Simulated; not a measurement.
# Magnetic state of MnSe in F-43m, not its usual structure from several starts

Aim: find out whether MnSe in F-43m, not its usual structure carries moments, and which collinear order costs least.

Method: PBEsol with U = 4 eV on Mn d; plane-wave spin-polarised DFT, collinear, default PAW files, self-consistent single point.

Report form: the programs' logs are mostly left out.

The database entry behind the starting cell is an old determination (1938), so it need not match the best structure at ambient conditions.

## Step 1: The structure

The structure is cubic, space group F-43m (No. 216). Conventional cell: a = 5.820 Å, b = 5.820 Å, c = 5.820 Å, α = 90.00°, β = 90.00°, γ = 90.00°. Nearest to Mn lie 4 Se at 2.52 Å. Se has 4 Mn at 2.52 Å nearest. Farther neighbours and most contacts between anions are not listed.

## Step 2: Order 1, typed as ferro +

A self-consistent run from these starting moments shows which magnetic state they lead to.

All moments start parallel, the simplest order.

input.yaml reads:

```yaml
crystal:
  lattice:
    - [0.0, 2.91, 2.91]
    - [2.91, 0.0, 2.91]
    - [2.91, 2.91, 0.0]
  atoms:
    - { symbol: Mn, position: [0.0, 0.0, 0.0], spin: 4.5 }
    - { symbol: Se, position: [0.25, 0.25, 0.25] }
magnetization:
  spin_polarized: true
kpoints:
  mp_grid: { grid: [8, 8, 8] }
hamiltonian:
  xc: pbesol
  hubbard:
    sites: [{ species: Mn, l: d, u_eff: 4.0 }]
    projectors: ortho-atomic
scf:
  occupations: { method: fermi_dirac, width: 0.05 }
checkpoint:
  write: ground.run
  compress: false
  write_wavefunctions: false
  write_every: 100000
```

The run is started by

```console
$ dft run input.yaml --threads 4 --pin off --max-ram 8192MiB --backend cpu --events-out ev --progress --plain --runs-dir out
```

Elapsed: 3.1 s, on 4 threads of Intel Xeon at 2.70GHz, shared host; peak memory 0.41 GiB.

Site moment by atom:

```csv
atom,site moment (μB)
Mn1,4.41
Se2,0.02
```

The run ends ferromagnetic, with moments up to 4.41 μB.

## Step 3: Run 2 (antiferro q=(0,1/2,1/2) +−)

Wavevectors q are in fractions of the reciprocal vectors of the first cell as typed.

Opposed moments come next; the k mesh has the same density, so that energies compare.

The shells start from the occupation matrices of the lowest run so far, in the hope that the orders share one orbital state.

This order needs a doubled cell of 4 atoms.

input.yaml reads:

```yaml
crystal:
  lattice:
    - [0.0, 2.91, 2.91]
    - [5.82, 0.0, 5.82]
    - [5.82, 2.91, 2.91]
  atoms:
    - { symbol: Mn, position: [0.0, 0.0, 0.0], spin: 4.5 }
    - { symbol: Mn, position: [0.0, 0.5, 0.0], spin: -4.5 }
    - { symbol: Se, position: [0.25, 0.0, 0.25] }
    - { symbol: Se, position: [0.25, 0.5, 0.25] }
magnetization:
  spin_polarized: true
kpoints:
  mp_grid: { grid: [8, 4, 8] }
hamiltonian:
  xc: pbesol
  hubbard:
    occupation_matrices:
      a0_more:
        matrix:
          - [0.9969, 0.0, 0.0, 0.0, 0.0]
          - [0.0, 0.9942, 0.0, 0.0, 0.0]
          - [0.0, 0.0, 0.9942, 0.0, 0.0]
          - [0.0, 0.0, 0.0, 0.9969, 0.0]
          - [0.0, 0.0, 0.0, 0.0, 0.9942]
      a0_less:
        matrix:
          - [0.025, 0.0, 0.0, 0.0, 0.0]
          - [0.0, 0.0775, 0.0, 0.0, 0.0]
          - [0.0, 0.0, 0.0775, 0.0, 0.0]
          - [0.0, 0.0, 0.0, 0.025, 0.0]
          - [0.0, 0.0, 0.0, 0.0, 0.0775]
    sites:
      - { site: 0, l: d, u_eff: 4.0, starting_ns: [{ spin: up, occupation_matrix: a0_more }, { spin: down, occupation_matrix: a0_less }] }
      - { site: 1, l: d, u_eff: 4.0, starting_ns: [{ spin: up, occupation_matrix: a0_less }, { spin: down, occupation_matrix: a0_more }] }
    projectors: ortho-atomic
scf:
  occupations: { method: fermi_dirac, width: 0.05 }
  lower_state_search: "off"
checkpoint:
  write: ground.run
  compress: false
  write_wavefunctions: false
  write_every: 100000
```

Elapsed: 4.8 s, on 4 threads; peak memory 0.57 GiB.

Site moment by atom:

```csv
atom,site moment (μB)
Mn1,4.34
Mn2,-4.34
Se3,0.00
Se4,0.00
```

The run ends antiferromagnetic, with moments up to 4.34 μB, 38.3 meV an atom below the first run in free energy.

## Step 4: Order 3, typed as antiferro q=(0,0,1/2) +−

The density is converged from the given moments; the state reached depends on that start.

The shells start from the occupation matrices of the lowest run so far, in the hope that the orders share one orbital state.

The cell is doubled to 4 atoms to hold this order.

This run holds the same structure in another cell (b 8.231 → 4.115 Å, c 7.128 → 8.231 Å, α 30.0 → 60.0°, β 54.7 → 60.0°).

input.yaml reads:

```yaml
crystal:
  lattice:
    - [0.0, 2.91, 2.91]
    - [2.91, 0.0, 2.91]
    - [5.82, 5.82, 0.0]
  atoms:
    - { symbol: Mn, position: [0.0, 0.0, 0.0], spin: 4.5 }
    - { symbol: Mn, position: [0.0, 0.0, 0.5], spin: -4.5 }
    - { symbol: Se, position: [0.25, 0.25, 0.125] }
    - { symbol: Se, position: [0.25, 0.25, 0.625] }
magnetization:
  spin_polarized: true
kpoints:
  mp_grid: { grid: [8, 8, 4] }
hamiltonian:
  xc: pbesol
  hubbard:
    occupation_matrices:
      a0_more:
        matrix:
          - [0.9966, 0.0, 0.0, 0.0, 0.0]
          - [0.0, 0.9926, 0.0, 0.0, 0.0]
          - [0.0, 0.0, 0.9914, 0.0, 0.0]
          - [0.0, 0.0, 0.0, 0.9966, 0.0]
          - [0.0, 0.0, 0.0, 0.0, 0.9926]
      a0_less:
        matrix:
          - [0.0313, 0.0, 0.0, 0.0014, 0.0]
          - [0.0, 0.0878, 0.0, 0.0, 0.0]
          - [0.0, 0.0, 0.0948, 0.0, 0.0]
          - [0.0014, 0.0, 0.0, 0.0297, 0.0]
          - [0.0, 0.0, 0.0, 0.0, 0.0878]
    sites:
      - { site: 0, l: d, u_eff: 4.0, starting_ns: [{ spin: up, occupation_matrix: a0_more }, { spin: down, occupation_matrix: a0_less }] }
      - { site: 1, l: d, u_eff: 4.0, starting_ns: [{ spin: up, occupation_matrix: a0_less }, { spin: down, occupation_matrix: a0_more }] }
    projectors: ortho-atomic
scf:
  occupations: { method: fermi_dirac, width: 0.05 }
  lower_state_search: "off"
checkpoint:
  write: ground.run
  compress: false
  write_wavefunctions: false
  write_every: 100000
```

Elapsed: 17 s, on 4 threads; peak memory 1 GiB.

Site moment by atom:

```
atom  site moment (μB)
 Mn1              4.36
 Mn2             -4.36
 Se3              0.01
 Se4             -0.01
```

The run ends antiferromagnetic, with moments up to 4.36 μB, 29.4 meV an atom below the first run in free energy.

## Step 5: Start 4: ferro +

The same order again, its shells started from the orbital state of the lowest run.

Edit input.yaml of step 4 so:

```diff
@@ -4,8 +4,6 @@
     - [2.91, 0.0, 2.91]
-    - [5.82, 5.82, 0.0]
+    - [2.91, 2.91, 0.0]
   atoms:
     - { symbol: Mn, position: [0.0, 0.0, 0.0], spin: 4.5 }
-    - { symbol: Mn, position: [0.0, 0.0, 0.5], spin: -4.5 }
-    - { symbol: Se, position: [0.25, 0.25, 0.125] }
-    - { symbol: Se, position: [0.25, 0.25, 0.625] }
+    - { symbol: Se, position: [0.25, 0.25, 0.25] }
 magnetization:
@@ -13,3 +11,3 @@
 kpoints:
-  mp_grid: { grid: [8, 8, 4] }
+  mp_grid: { grid: [8, 8, 8] }
 hamiltonian:
@@ -34,3 +32,2 @@
       - { site: 0, l: d, u_eff: 4.0, starting_ns: [{ spin: up, occupation_matrix: a0_more }, { spin: down, occupation_matrix: a0_less }] }
-      - { site: 1, l: d, u_eff: 4.0, starting_ns: [{ spin: up, occupation_matrix: a0_less }, { spin: down, occupation_matrix: a0_more }] }
     projectors: ortho-atomic
```

Run time: 6.6 s. Hardware: 4 threads; peak memory 0.55 GiB.

The run ends ferromagnetic, with moments up to 4.41 μB.

It ends on the same state as the earlier run of this order.

## Step 6: Ranking

Lowest of the starts tried; no proof of the ground state. Ranking, by row:

```csv
typed order,final state,order kept,energy over the lowest (meV an atom),energy (meV a magnetic atom),largest moment (μB),net moment (μB a cell),atoms
"antiferro q=(0,1/2,1/2) +-",antiferromagnetic,yes,0,0,4.339,0,4
"antiferro q=(0,0,1/2) +-",antiferromagnetic,yes,8.828,17.66,4.356,0,4
ferro +,ferromagnetic,yes,38.26,76.52,4.413,5,2
```

## Step 7: Check by the couplings

Couplings from a run on the lowest state (constrained moments), the nearest shells, then any above a tenth of the largest J:

```
 pair  distance (Å)  mean J (meV)  range within the shell (meV)
Mn–Mn          4.12         -4.32                          0.19
Mn–Mn          5.82       -0.0530                         0.049
Mn–Mn          7.13        0.0348                             0
Mn–Mn          8.23       0.00114                         0.010
Mn–Mn          9.20      -0.00251                             0
Mn–Mn         10.08       0.00102                             0
```

With E = −Σ J e·e over ordered pairs, summed pair by pair out to 10.89 Å, the orders cost (meV a magnetic atom):

```
               typed order  self-consistent  from the couplings
antiferro q=(0,1/2,1/2) +-              0.0                 0.0
  antiferro q=(0,0,1/2) +-             17.7                15.4
                   ferro +             76.5                67.1
```

## Step 8: Results

| Quantity | Value |
| --- | --- |
| lowest state found | antiferromagnetic (typed antiferro q=(0,1/2,1/2) +−) |
| largest site moment in that state | 4.34 μB |
| net moment a cell in that state | 0 μB |
| next state | antiferromagnetic, 17.7 meV a magnetic atom higher |

In words: Of the runs that finished, the antiferromagnetic state from the start «antiferro q=(0,1/2,1/2) +−» lies lowest, with moments up to 4.34 μB, 18 meV a magnetic atom below the next, another antiferromagnetic state. The moments on Mn change by no more than 2 % between the orders, so they keep their size. A coupling run on the lowest state with moments reads a negative rotation (-4.4 meV a cell at q = (-0.50, -0.50, 0.00) of its cell, a point of a coarse mesh), so another order, collinear or not, may lie lower; for orders in the ranking the self-consistent energies outweigh this reading. The couplings rank the orders as the self-consistent runs do; the largest miss is 9.38 meV, on an order at 76.5 meV.

To bear in mind: Only 3 distinct end states were reached, which is no proof of the ground state: further patterns and wavevectors are not in the ranking. The cell is a database entry; whether it is the phase that this substance takes at low temperature was not checked, so the results belong to this structure alone. The program's own search for lower states was off in the run that this rests on.

[Logs and program files are shortened in this print: banners, set-up blocks, solver, clock and traceback lines can be left out without a mark of their own.]

[Logs are printed without paths, hosts, clocks, repeated set-up lines and the standing remarks that a program may print on its own settings, such as how far it seeks lower states.]

[Hosts, paths, dates, database ids (printed as entryN), source tags and the programs' standing remarks are cut or masked in the printed files.]

[Where a cell is said to come from a database of computed structures, the database is the Materials Project.]
